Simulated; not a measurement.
# V_Br (0) in a 80-atom cell of ThBr4 (I4_1/amd)

How does the lattice of ThBr4 (I4_1/amd) respond to V_Br at charge 0, and which states lie at the filling edge? The model is a cell of 80 host atoms with 1 Br taken out.

Method: plane-wave PAW DFT, PBEsol; relaxation and single points of a defect supercell.

### 1. Set-up

The cell holds 79 atoms: 16 Th and 63 Br. Its edges and angles: a = 14.884 Å, b = 14.884 Å, c = 14.884 Å, α = 106.6°, β = 106.6°, γ = 115.4°. It derives from ThBr4 (space group I4_1/amd). Nearest the centre at fractional (0.620, 0.463, 0.657): Th71 at 2.86 Å, Th70 at 3.06 Å, Br58 at 3.29 Å, Br75 at 3.38 Å, Br57 at 3.63 Å, Br54 at 3.63 Å, Br14 at 3.81 Å, Br10 at 3.81 Å.

Coordinates:

```xyz
79
Lattice="-8.8967 8.8967 7.9516 8.8967 -8.8967 7.9516 8.8967 8.8967 -7.9516" Properties=species:S:1:pos:R:3 pbc="T T T"
Th    0.0000    4.4483    1.9879
Th    0.0000    0.0000    0.0000
Br    4.4483   -1.6469    3.3827
Br    1.6469    0.0000    5.3706
Br    2.8015    0.0000    0.5932
Br    0.0000    1.6469    2.5811
Br    4.4483    2.8015   -1.3947
Br    6.0952    0.0000    0.5932
Br    4.4483    1.6469    3.3827
Br    2.8015    4.4483    1.3947
Th    4.4483    8.8967   -1.9879
Th    4.4483    4.4483   -3.9758
Br    8.8967    2.8015   -0.5932
Br    6.0952    4.4483    1.3947
Br    7.2498    4.4483   -3.3827
Br    4.4483    6.0952   -1.3947
Br    8.8967    7.2498   -5.3706
Br   10.5435    4.4483   -3.3827
Br    8.8967    6.0952   -0.5932
Br    7.2498    8.8967   -2.5811
Th    4.4483    0.0000    5.9637
Th    4.4483   -4.4483    3.9758
Br    8.8967   -6.0952    7.3585
Br    6.0952   -4.4483    9.3464
Br    7.2498   -4.4483    4.5690
Br    4.4483   -2.8015    6.5569
Br    8.8967   -1.6469    2.5811
Br   10.5435   -4.4483    4.5690
Br    8.8967   -2.8015    7.3585
Br    7.2498    0.0000    5.3706
Th    8.8967    4.4483    1.9879
Th    8.8967    0.0000    0.0000
Br   13.3450   -1.6469    3.3827
Br   10.5435    0.0000    5.3706
Br   11.6981    0.0000    0.5932
Br    8.8967    1.6469    2.5811
Br   13.3450    2.8015   -1.3947
Br   14.9919    0.0000    0.5932
Br   13.3450    1.6469    3.3827
Br   11.6981    4.4483    1.3947
Th   -4.4483    8.8967    5.9637
Th   -4.4483    4.4483    3.9758
Br    0.0000    2.8015    7.3585
Br   -2.8015    4.4483    9.3464
Br   -1.6469    4.4483    4.5690
Br   -4.4483    6.0952    6.5569
Br    0.0000    7.2498    2.5811
Br    1.6469    4.4483    4.5690
Br    0.0000    6.0952    7.3585
Br   -1.6469    8.8967    5.3706
Th    0.0000   13.3450    1.9879
Th    0.0000    8.8967    0.0000
Br    1.6469    8.8967    5.3706
Br    2.8015    8.8967    0.5932
Br    0.0000   10.5435    2.5811
Br    4.4483   11.6981   -1.3947
Br    6.0952    8.8967    0.5932
Br    4.4483   10.5435    3.3827
Br    2.8015   13.3450    1.3947
Th    0.0000    4.4483    9.9395
Th    0.0000    0.0000    7.9516
Br    4.4483   -1.6469   11.3343
Br    1.6469    0.0000   13.3222
Br    2.8015    0.0000    8.5448
Br    0.0000    1.6469   10.5327
Br    4.4483    2.8015    6.5569
Br    6.0952    0.0000    8.5448
Br    4.4483    1.6469   11.3343
Br    2.8015    4.4483    9.3464
Th    4.4483    8.8967    5.9637
Th    4.4483    4.4483    3.9758
Br    8.8967    2.8015    7.3585
Br    6.0952    4.4483    9.3464
Br    7.2498    4.4483    4.5690
Br    4.4483    6.0952    6.5569
Br    8.8967    7.2498    2.5811
Br   10.5435    4.4483    4.5690
Br    8.8967    6.0952    7.3585
Br    7.2498    8.8967    5.3706
```

The host's dielectric constants go in as inputs: (4.85, 4.85, 4.38) for the electrons alone, (12.45, 12.45, 7.43) with the ions, from a response run on this crystal (DFPT, PBEsol) at that run's own cell.

The cell's shortest repeat is 14.9 Å.

The run is spin-polarised, with the moment locked to 1 μB.

### 2. Relaxation, PBEsol

Each atom starts 0.05 Å or so off its site in a random direction: a symmetric start keeps its symmetry, and would miss off-centre moves and Jahn–Teller distortions. Forces are taken at the zone centre alone. The electron count is odd, so at least one spin is unpaired; this run locks the moment at 1 μB.

The input, q0_M1.relax/input.yaml:

```yaml
crystal:
  lattice:
    - [-4.44833066, 4.44833066, 3.97581509]
    - [4.44833066, -4.44833066, 3.97581509]
    - [4.44833066, 4.44833066, -3.97581509]
  atoms:
    - { symbol: Th, position: [0.75, 0.25, 0.5] }
    - { symbol: Th, position: [0.0, 0.0, 0.0] }
    - { symbol: Br, position: [0.240292, 0.925404, 0.314888] }
    - { symbol: Br, position: [0.675404, 0.860516, 0.185112] }
    - { symbol: Br, position: [0.074596, 0.389484, 0.314888] }
    - { symbol: Br, position: [0.509708, 0.324596, 0.185112] }
    - { symbol: Br, position: [0.139484, 0.324596, 0.814888] }
    - { symbol: Br, position: [0.074596, 0.759708, 0.685112] }
    - { symbol: Br, position: [0.610516, 0.925404, 0.685112] }
    - { symbol: Br, position: [0.675404, 0.490292, 0.814888] }
  supercell: [2, 2, 2]
  defects: [{ vacancy: 52 }]
basis:
  ecutwfc: 420
  xc_grid: 2
hamiltonian:
  xc: pbesol
  pseudopotentials: { kind: paw, paw: { folder: soft_1 }, xc_functional: pbe }
kpoints:
  mp_grid: { grid: [1, 1, 1] }
magnetization:
  spin_polarized: true
  initial_magnetization: 1
  spin_locking: { lock_magnetization: hard }
scf:
  occupations: { method: fixed }
  max_iter: 60
output:
  forces: true
  charged_corrections:
    epsilon: [4.85, 4.85, 4.38]
    static_epsilon: [12.45, 12.45, 7.43]
    defect_position: [0.620146, 0.462702, 0.657444]
relax:
  f_tol: 0.02
  max_steps: 60
  random_displacement: { amplitude: 0.05, seed: 6893 }
checkpoint:
  write: "../q0_M1.relax.run"
  compress: false
  write_wavefunctions: true
  write_every: 100000
```

The run is started by

```
$ dft run input.yaml --threads 4 --pin off --max-ram 17899MiB --backend cpu --events-out ev --progress --plain --runs-dir out
```

Numbers of over 12 decimals in the logs are rounded to 6 here.

Log:

```text
[... repeated set-up lines and file paths are left out, and long positions are rounded to six places ...]
Engine: dft, aarch64-unknown-linux-gnu
Pseudopotentials: kind: paw
Pseudopotential: Th, paw, valence charge 12, recommended cutoff 420 eV (normal), soft_1/Th.paw
Pseudopotential: Br, paw, valence charge 7, recommended cutoff 420 eV (normal), soft_1/Br.paw
Functional definition: PBEsol
  exchange = pbesol_x
  correlation = pbesol_c
Crystal: 79 atoms, lattice volume = 2517.505 Å³
Basis set: ecut = 420 eV, 49135 PW (Γ), exchange–correlation on 200×200×200 points (8 copies of the dense FFT grid, shifted against one another)
Bands: 396, of which v1, the nominal top of the filled ones, is band 317 counted from 1 (316 counted from 0)
Symmetry: 1 space group operations
k-points: 1
Non-local potential: Th, projectors of the file, l = 0: 3, l = 1: 2, l = 2: 2, l = 3: 3
Non-local potential: Br, projectors of the file, l = 0: 2, l = 1: 2, l = 2: 2
PAW form: soft (Blöchl's): semilocal exchange-correlation on the pseudo side does not see the compensation charge
PAW frozen core: Th, regenerated for the run's functional, and the local potential with it (the file was generated under x = pbe(κ = 0.804, μ = 0.219515), c = pbe(β = 0.066725))
PAW frozen core: Br, regenerated for the run's functional, and the local potential with it (the file was generated under x = pbe(κ = 0.804, μ = 0.219515), c = pbe(β = 0.066725))
PAW one-centre angular grid: Th, 590 points (default); XC on 64 Gauss nodes
PAW one-centre angular grid: Br, 110 points (default); XC on 64 Gauss nodes
Initial density: superposition of atomic densities (chi_scale 0.1, normalization cell, long waves kept (reshape's long-wave potential 0.08 eV rms))
Starting moments: Σ|m| = 1 μB on 79 of 79 sites
Initial wavefunctions: pseudopotential atomic-orbital guess
Functional: x = pbesol(κ = 0.804, μ = 0.123457), c = pbesol(β = 0.046)
SCF iter   1: F=—  HF=-381542.244452 eV  |F-HF|=—  |Δ(HF+E_count)|=         —  Δρ=2.17e-2 (↑2.17e-2 ↓1.98e-2)  dr2=1.54e2  dr2_m=2.25e-1  M=1.000 μB ∫|m|=1.052 μB  β_m=0.30  ethr=3.10e-3  ⟨swp⟩=3.0  Hψ=2462  notcnv=0  defer=98
preconditioner: auto → Resta (q_TF=auto, 2.168 Å⁻¹)  ε∞=7.7  [insulator: Δε(μ)=0.038 eV  Ē_g=6.428 eV  n_scr=424 (ndim 8)  ℏωp=16.6 eV  f_vac=0.010  ε∞_Penn≈7.7]
spin=Collinear: Resta preconditioning applied to the charge; magnetization (m = ρ↑ − ρ↓) channel mixes plain (no charge-response kernel on spin).
SCF iter   2: F=—  HF=-381523.350442 eV  |F-HF|=—  |Δ(HF+E_count)|=    1.89e1  Δρ=8.97e-3 (↑8.97e-3 ↓8.67e-3)  dr2=2.30e1  dr2_m=2.35e-2  M=1.000 μB ∫|m|=1.302 μB  β_m=0.37  ethr=3.10e-3  ⟨swp⟩=5.5  Hψ=2109  notcnv=0  defer=55
SCF iter   3: F=—  HF=-381519.658767 eV  |F-HF|=—  |Δ(HF+E_count)|=    3.69e0  Δρ=4.89e-3 (↑4.89e-3 ↓4.66e-3)  dr2=5.01e0  dr2_m=2.10e-2  M=1.000 μB ∫|m|=1.071 μB  β_m=0.52  ethr=3.10e-3  ⟨swp⟩=3.5  Hψ=1542  notcnv=0  defer=103
SCF iter   4: F=—  HF=-381518.658208 eV  |F-HF|=—  |Δ(HF+E_count)|=    1.00e0  Δρ=2.45e-3 (↑2.45e-3 ↓1.41e-3)  dr2=6.76e-1  dr2_m=1.96e-2  M=1.000 μB ∫|m|=1.078 μB  β_m=0.51  ethr=7.92e-4  ⟨swp⟩=4.0  Hψ=2159  notcnv=0  defer=143
SCF iter   5: F=—  HF=-381518.595570 eV  |F-HF|=—  |Δ(HF+E_count)|=   6.26e-2  Δρ=1.05e-3 (↑1.05e-3 ↓7.81e-4)  dr2=1.34e-1  dr2_m=2.58e-3  M=1.000 μB ∫|m|=1.081 μB  β_m=0.76  ethr=1.07e-4  ⟨swp⟩=3.5  Hψ=1332  notcnv=0  defer=152
SCF iter   6: F=—  HF=-381518.622965 eV  |F-HF|=—  |Δ(HF+E_count)|=   2.74e-2  Δρ=3.48e-4 (↑3.48e-4 ↓2.44e-4)  dr2=2.21e-2  dr2_m=2.54e-4  M=1.000 μB ∫|m|=1.090 μB  β_m=0.78  ethr=2.12e-5  ⟨swp⟩=4.5  Hψ=1349  notcnv=0  defer=155
SCF iter   7: F=—  HF=-381518.635242 eV  |F-HF|=—  |Δ(HF+E_count)|=   1.23e-2  Δρ=3.10e-4 (↑3.10e-4 ↓1.28e-4)  dr2=1.02e-2  dr2_m=4.20e-4  M=1.000 μB ∫|m|=1.095 μB  β_m=0.89  ethr=3.49e-6  ⟨swp⟩=3.5  Hψ=1532  notcnv=0  defer=154
SCF iter   8: F=—  HF=-381518.637006 eV  |F-HF|=—  |Δ(HF+E_count)|=   1.76e-3  Δρ=1.15e-4 (↑1.15e-4 ↓5.61e-5)  dr2=1.27e-3  dr2_m=6.48e-5  M=1.000 μB ∫|m|=1.092 μB  β_m=0.92  ethr=1.62e-6  ⟨swp⟩=4.0  Hψ=1334  notcnv=0  defer=155
SCF iter   9: F=—  HF=-381518.637320 eV  |F-HF|=—  |Δ(HF+E_count)|=   3.14e-4  Δρ=3.20e-5 (↑3.20e-5 ↓2.63e-5)  dr2=2.10e-4  dr2_m=2.76e-6  M=1.000 μB ∫|m|=1.090 μB  β_m=0.92  ethr=2.01e-7  ⟨swp⟩=3.0  Hψ=1407  notcnv=0  defer=155
SCF iter  10: F=—  HF=-381518.637323 eV  |F-HF|=—  |Δ(HF+E_count)|=   3.57e-6  Δρ=9.30e-6 (↑9.30e-6 ↓5.87e-6)  dr2=1.19e-5  dr2_m=3.02e-7  M=1.000 μB ∫|m|=1.089 μB  β_m=0.89  ethr=3.32e-8  ⟨swp⟩=3.5  Hψ=1336  notcnv=0  defer=155
SCF iter  11: F=-381518.637323 eV  HF=-381518.637323 eV  |F-HF|=1.95e-7  |Δ(HF+E_count)|=   5.53e-7  Δρ=2.21e-6 (↑2.21e-6 ↓1.90e-6)  dr2=1.35e-6  dr2_m=1.00e-8  M=1.000 μB ∫|m|=1.089 μB  ethr=1.58e-9  ⟨swp⟩=4.5  Hψ=2049  notcnv=0
SCF 1 converged in 11 iterations: F = -381518.637323 eV  dr2 = 1.35e-6
  greatest PAW one-centre occupation: 0.980 electrons in one spin orbital (limit 2), on the Th atom at site 21 (counted from 0), in its partial waves of l = 0
relax step   1: F+E_penalty+E_count = -381518.63732268 eV  Δ(F+E_penalty+E_count) = +0.000e0 eV  max|allowed force component| = 9.910e-1 eV/Å  Δτ_max = 0.0000 Å  (11 SCF iters, dr2 threshold 1.00e-5 eV, accepted)
[... the SCF cycles and remarks between the steps are left out from here to the last step ...]
relax step   2: F+E_penalty+E_count = -381519.15130559 eV  Δ(F+E_penalty+E_count) = -5.140e-1 eV  max|allowed force component| = 5.299e-1 eV/Å  Δτ_max = 0.1923 Å  (8 SCF iters, dr2 threshold 6.14e-5 eV, accepted)
relax step   3: F+E_penalty+E_count = -381519.31115714 eV  Δ(F+E_penalty+E_count) = -1.599e-1 eV  max|allowed force component| = 1.154e-1 eV/Å  Δτ_max = 0.1796 Å  (10 SCF iters, dr2 threshold 1.75e-5 eV, accepted)
relax step   4: F+E_penalty+E_count = -381519.32940500 eV  Δ(F+E_penalty+E_count) = -1.825e-2 eV  max|allowed force component| = 7.062e-2 eV/Å  Δτ_max = 0.1285 Å  (14 SCF iters, dr2 threshold 8.32e-7 eV, accepted)
relax step   5: F+E_penalty+E_count = -381519.35450409 eV  Δ(F+E_penalty+E_count) = -2.510e-2 eV  max|allowed force component| = 1.875e-1 eV/Å  Δτ_max = 0.2000 Å  (24 SCF iters, accepted)
relax step   6: F+E_penalty+E_count = -381519.38728215 eV  Δ(F+E_penalty+E_count) = -3.278e-2 eV  max|allowed force component| = 3.073e-1 eV/Å  Δτ_max = 0.1949 Å  (11 SCF iters, dr2 threshold 1.32e-5 eV, accepted)
relax step   7: F+E_penalty+E_count = -381519.40741492 eV  Δ(F+E_penalty+E_count) = -2.013e-2 eV  max|allowed force component| = 1.718e-1 eV/Å  Δτ_max = 0.1218 Å  (7 SCF iters, dr2 threshold 9.44e-5 eV, accepted)
[...]
relax step  12: F+E_penalty+E_count = -381519.44844640 eV  Δ(F+E_penalty+E_count) = -2.172e-3 eV  max|allowed force component| = 9.452e-3 eV/Å  Δτ_max = 0.0439 Å  (10 SCF iters, accepted)
relax step  13: F+E_penalty+E_count = -381519.45153598 eV  Δ(F+E_penalty+E_count) = -3.090e-3 eV  max|allowed force component| = 1.650e-2 eV/Å  Δτ_max = 0.0976 Å  (10 SCF iters, accepted)
relax step  14: F+E_penalty+E_count = -381519.45263641 eV  Δ(F+E_penalty+E_count) = -1.100e-3 eV  max|allowed force component| = 4.053e-2 eV/Å  Δτ_max = 0.1471 Å  (11 SCF iters, accepted)
relax step  15: F+E_penalty+E_count = -381519.45440861 eV  Δ(F+E_penalty+E_count) = -1.772e-3 eV  max|allowed force component| = 3.305e-2 eV/Å  Δτ_max = 0.0306 Å  (8 SCF iters, dr2 threshold 1.64e-6 eV, accepted)
relax step  16: F+E_penalty+E_count = -381519.45917388 eV  Δ(F+E_penalty+E_count) = -4.765e-3 eV  max|allowed force component| = 2.004e-2 eV/Å  Δτ_max = 0.0769 Å  (9 SCF iters, dr2 threshold 7.27e-7 eV, accepted)
relax step  17: F+E_penalty+E_count = -381519.46010876 eV  Δ(F+E_penalty+E_count) = -9.349e-4 eV  max|allowed force component| = 1.247e-2 eV/Å  Δτ_max = 0.0746 Å  (10 SCF iters, accepted)
SCF iter   1: F=—  HF=-381519.460434 eV  |F-HF|=—  |Δ(HF+E_count)|=         —  Δρ=1.30e-4 (↑1.30e-4 ↓1.12e-4)  dr2=1.27e-3  dr2_m=2.89e-5  M=1.000 μB ∫|m|=1.152 μB  β_m=0.30  ethr=2.15e-6  ⟨swp⟩=7.5  Hψ=1961  notcnv=0  defer=155
SCF iter   2: F=—  HF=-381519.460381 eV  |F-HF|=—  |Δ(HF+E_count)|=   5.34e-5  Δρ=9.23e-5 (↑9.23e-5 ↓8.25e-5)  dr2=6.26e-4  dr2_m=1.20e-5  M=1.000 μB ∫|m|=1.152 μB  β_m=0.57  ethr=2.00e-7  ⟨swp⟩=1.5  Hψ=847  notcnv=0  defer=155
SCF iter   3: F=—  HF=-381519.460405 eV  |F-HF|=—  |Δ(HF+E_count)|=   2.47e-5  Δρ=9.10e-5 (↑9.10e-5 ↓3.48e-5)  dr2=8.77e-4  dr2_m=3.80e-5  M=1.000 μB ∫|m|=1.152 μB  β_m=0.53  ethr=9.88e-8  ⟨swp⟩=3.5  Hψ=1310  notcnv=0  defer=142
SCF iter   4: F=—  HF=-381519.460379 eV  |F-HF|=—  |Δ(HF+E_count)|=   2.64e-5  Δρ=1.87e-5 (↑1.87e-5 ↓1.11e-5)  dr2=4.14e-5  dr2_m=1.17e-6  M=1.000 μB ∫|m|=1.152 μB  β_m=0.52  ethr=9.88e-8  ⟨swp⟩=3.0  Hψ=733  notcnv=0  defer=139
SCF iter   5: F=—  HF=-381519.460652 eV  |F-HF|=—  |Δ(HF+E_count)|=   2.73e-4  Δρ=6.45e-6 (↑6.45e-6 ↓5.40e-6)  dr2=5.92e-6  dr2_m=7.27e-8  M=1.000 μB ∫|m|=1.152 μB  β_m=0.63  ethr=6.55e-9  ⟨swp⟩=3.5  Hψ=1282  notcnv=0  defer=116
SCF iter   6: F=—  HF=-381519.460653 eV  |F-HF|=—  |Δ(HF+E_count)|=   1.37e-6  Δρ=3.54e-6 (↑3.54e-6 ↓2.18e-6)  dr2=1.65e-6  dr2_m=3.60e-8  M=1.000 μB ∫|m|=1.152 μB  β_m=0.63  ethr=9.36e-10  ⟨swp⟩=3.5  Hψ=1331  notcnv=0  defer=116
SCF iter   7: F=—  HF=-381519.460654 eV  |F-HF|=—  |Δ(HF+E_count)|=   3.61e-7  Δρ=1.26e-6 (↑1.26e-6 ↓1.01e-6)  dr2=2.45e-7  dr2_m=2.71e-9  M=1.000 μB ∫|m|=1.152 μB  β_m=0.74  ethr=2.61e-10  ⟨swp⟩=3.5  Hψ=1095  notcnv=0  defer=116
iter 8 did not close the SCF: its close was put off for a magnetic moment that had not settled (scf_convergence_deferred on its scf_iter line)
SCF iter   8: F=-381519.460654 eV  HF=-381519.460654 eV  |F-HF|=3.49e-9  |Δ(HF+E_count)|=   1.77e-7  Δρ=7.19e-7 (↑7.19e-7 ↓4.12e-7)  dr2=8.00e-8  dr2_m=1.52e-9  M=1.000 μB ∫|m|=1.152 μB  β_m=0.74  ethr=1.58e-11  ⟨swp⟩=6.5  Hψ=2057  notcnv=0
SCF iter   9: F=-381519.460654 eV  HF=-381519.460654 eV  |F-HF|=1.16e-9  |Δ(HF+E_count)|=   3.89e-8  Δρ=3.40e-7 (↑3.40e-7 ↓1.81e-7)  dr2=1.91e-8  dr2_m=3.85e-10  M=1.000 μB ∫|m|=1.152 μB  ethr=1.26e-11  ⟨swp⟩=2.5  Hψ=2144  notcnv=0
SCF 18 converged in 9 iterations: F = -381519.460654 eV  dr2 = 1.91e-8
relax step  18: F+E_penalty+E_count = -381519.46065404 eV  Δ(F+E_penalty+E_count) = -5.453e-4 eV  max|allowed force component| = 1.087e-2 eV/Å  Δτ_max = 0.0360 Å  (9 SCF iters, accepted)
NSCF: frozen V_eff on 1 k-points
the band table was solved once a step of the walk had ended and its energy, with any forces and stress, was formed, with the checks that follow a solve (3570 applications of the Hamiltonian). They found nothing against the state; [...]
SCF converged after 9 iterations
Stability checked in part: among states of this total moment the steps that led to this state did not find it unstable. No probe was made; neither looks for a lower state of another moment (fixed_total_moment; see scf.lower_state_search)
Magnetization: 1.0000 μB (317.0000 up, 316.0000 down)
Absolute magnetization: 1.1487 μB (∫|ρ↑−ρ↓|, with the PAW one-centre terms)
Spin contamination: 0.0009 ħ² per cell (⟨S²⟩ above its minimum at these occupations)
Per-site moments (μB) at R_I (Å): [(0.041518, 1.179101), (0.043987, 1.177399), (-0.000703802, 1.161848), [... 76 left out ...]
Free energy (F): -381519.460654 eV
Harris-Foulkes:  -381519.460654 eV  (|F-HF|=1.16e-9)
Internal energy: -381519.460654 eV  (E = F + TS)
E sigma→0 (E₀):  -381519.460654 eV
Fermi energy:    7.446629 (↑ 7.446629, ↓ 4.503883) eV
--- Per-component energies (eV) ---
  E_band       = -2411.317467
  E_kinetic    = 11856.375663
  E_local      = -22991.901613  (includes V_loc(G=0)·N_el)
  E_nonlocal   = 5710.061820
  E_hartree    = 6934.104467
  E_xc         = -21769.587310
  E_vxc        = -9722.813880  (∫ρ·V_xc dr)
  E_paw        = -329724.776511  (= ΣΔE_a)
  E_vpaw       = -1131.248172  (= ΣTr[D̂ρ^β])
  E_aug_tail   = -0.000060  (compensation charges beyond the density's cutoff)
  E_ewald      = -31541.743885
  E_core_change = 8.006775  (= ΣΔE_core)
  E_smearing   = -0.000000  (= −TS)
  E_closure    = -0.000000  (closes the sum)
  Σ components = -381519.460654   (vs F -381519.460654, Δ=0.00e0)
--- Forces (eV/Å), atoms counted from 1 ---
  atom   1  Th     0.00241085     0.00096001    -0.00455424
  atom   2  Th     0.00135365     0.00305383     0.00048040
  [... 7 atoms left out ...]
  atom  10  Br    -0.00163600    -0.00107144     0.00041542
  [... 3 atoms left out ...]
  atom  14  Br     0.00265987     0.00338258     0.00231715
  [... 38 atoms left out ...]
  atom  53  Br     0.00492710    -0.00087858    -0.01086935
  atom  54  Br     0.00005059    -0.00118296     0.00333472
  [... 2 atoms left out ...]
  atom  57  Br    -0.00200594    -0.00066775    -0.00277896
  atom  58  Br     0.00055064     0.00144067    -0.00236935
  [... 11 atoms left out ...]
  atom  70  Th     0.00171166    -0.00716896    -0.00838927
  atom  71  Th     0.00117213    -0.00476828    -0.00380153
  [... 3 atoms left out ...]
  atom  75  Br     0.00034631     0.00678428     0.00334988
  [... 3 atoms left out ...]
  atom  79  Br    -0.00182362     0.00079681    -0.00404560
  max |Σ_I F_I| component: 7.44e-5 eV/Å
--- Band table (eV) ---
  k-point 0 ↑: bands = ["-34.2309", "-34.2280", "-34.2250", "-34.2234", [... 388 left out ...] "7.9622", "7.9637", "7.9722", "7.9823"]
  k-point 0 ↓: bands = ["-34.2210", "-34.2183", "-34.2147", "-34.2133", [... 388 left out ...] "7.9832", "7.9892", "7.9945", "8.0130"]
--- Relaxed structure (18 steps of the walk, 17 accepted, 0 SCFs on fresh bases) ---
  F+E_penalty+E_count = -381519.46065404 eV   max|allowed force component| = 1.087e-2 eV/Å
  atoms:
    - { symbol: Th, position: [0.374981, 0.123819, 0.246776] }
    - { symbol: Th, position: [0.002860, 0.004619, 0.002145] }
    [... 7 atoms left out ...]
    - { symbol: Br, position: [0.321905, 0.232825, 0.398581] }
    [... 3 atoms left out ...]
    - { symbol: Br, position: [0.354180, 0.425390, 0.611807] }
    [... 38 atoms left out ...]
    - { symbol: Br, position: [0.867046, 0.443089, 0.614270] }
    - { symbol: Br, position: [0.544117, 0.199417, 0.660220] }
    [... 2 atoms left out ...]
    - { symbol: Br, position: [0.530374, 0.382320, 0.831418] }
    - { symbol: Br, position: [0.808673, 0.479331, 0.838573] }
    [... 11 atoms left out ...]
    - { symbol: Th, position: [0.913718, 0.649286, 0.768676] }
    - { symbol: Th, position: [0.464788, 0.479522, 0.481099] }
    [... 3 atoms left out ...]
    - { symbol: Br, position: [0.689651, 0.566099, 0.624804] }
    [... 3 atoms left out ...]
    - { symbol: Br, position: [0.849988, 0.753936, 0.910090] }
```

Run time: 20 min. Hardware: 4 threads of Arm Neoverse V1, shared host; peak memory 5.3 GiB; 78 min of CPU time.

The steps of the relaxation:

```tsv
step	energy less that of the first step (eV)	largest force component (eV/Å)
1	0.0000	0.9910
2	-0.5140	0.5299
3	-0.6738	0.1154
4	-0.6921	0.0706
5	-0.7172	0.1875
6	-0.7500	0.3073
7	-0.7701	0.1718
8	-0.7889	0.0719
9	-0.8017	0.0409
10	-0.8090	0.0291
11	-0.8019	0.1107
12	-0.8111	0.0095
13	-0.8142	0.0165
14	-0.8153	0.0405
15	-0.8171	0.0331
16	-0.8219	0.0200
17	-0.8228	0.0125
18	-0.8233	0.0109
```

Relaxation step 11 was tried and not accepted.

The atoms that moved most (Å, from the sites as typed, ahead of the random displacement, the mean shift of all atoms taken out):

```tsv
atom	dx	dy	dz	length
Br75	0.012	0.566	-1.546	1.646
Th70	0.039	0.298	0.347	0.459
Br35	0.030	-0.439	0.093	0.450
Th71	-0.036	-0.296	-0.298	0.422
Br74	-0.042	-0.387	-0.121	0.408
Br53	0.048	0.344	0.157	0.381
Br14	-0.017	0.365	-0.067	0.371
Br36	0.330	-0.038	-0.026	0.333
```

The largest force component ends at 0.0109 eV/Å, within the tolerance of 0.02 eV/Å. The energy fell by 0.82 eV, counted from the randomly displaced start.

Neighbours of the ideal centre at the end:

```tsv
atom	distance (Å)
Br75	1.738
Th71	3.115
Br58	3.148
Br57	3.506
Th70	3.518
Br14	3.578
Br54	3.599
Br79	3.906
```

[end of part 1 of 2]

[Logs are printed without paths, hosts, clocks, repeated set-up lines and the standing remarks that a program may print on its own settings, such as how far it seeks lower states.]

[Hosts, paths, dates, database ids (printed as entryN), source tags and the programs' standing remarks are cut or masked in the printed files.]

[A defect's name tells the site on which it was built; relaxed atoms can leave that site.]

[For some hosts the program warned that the k-mesh of the response run may be too coarse for force constants and the static dielectric constant; such warnings are not shown here.]
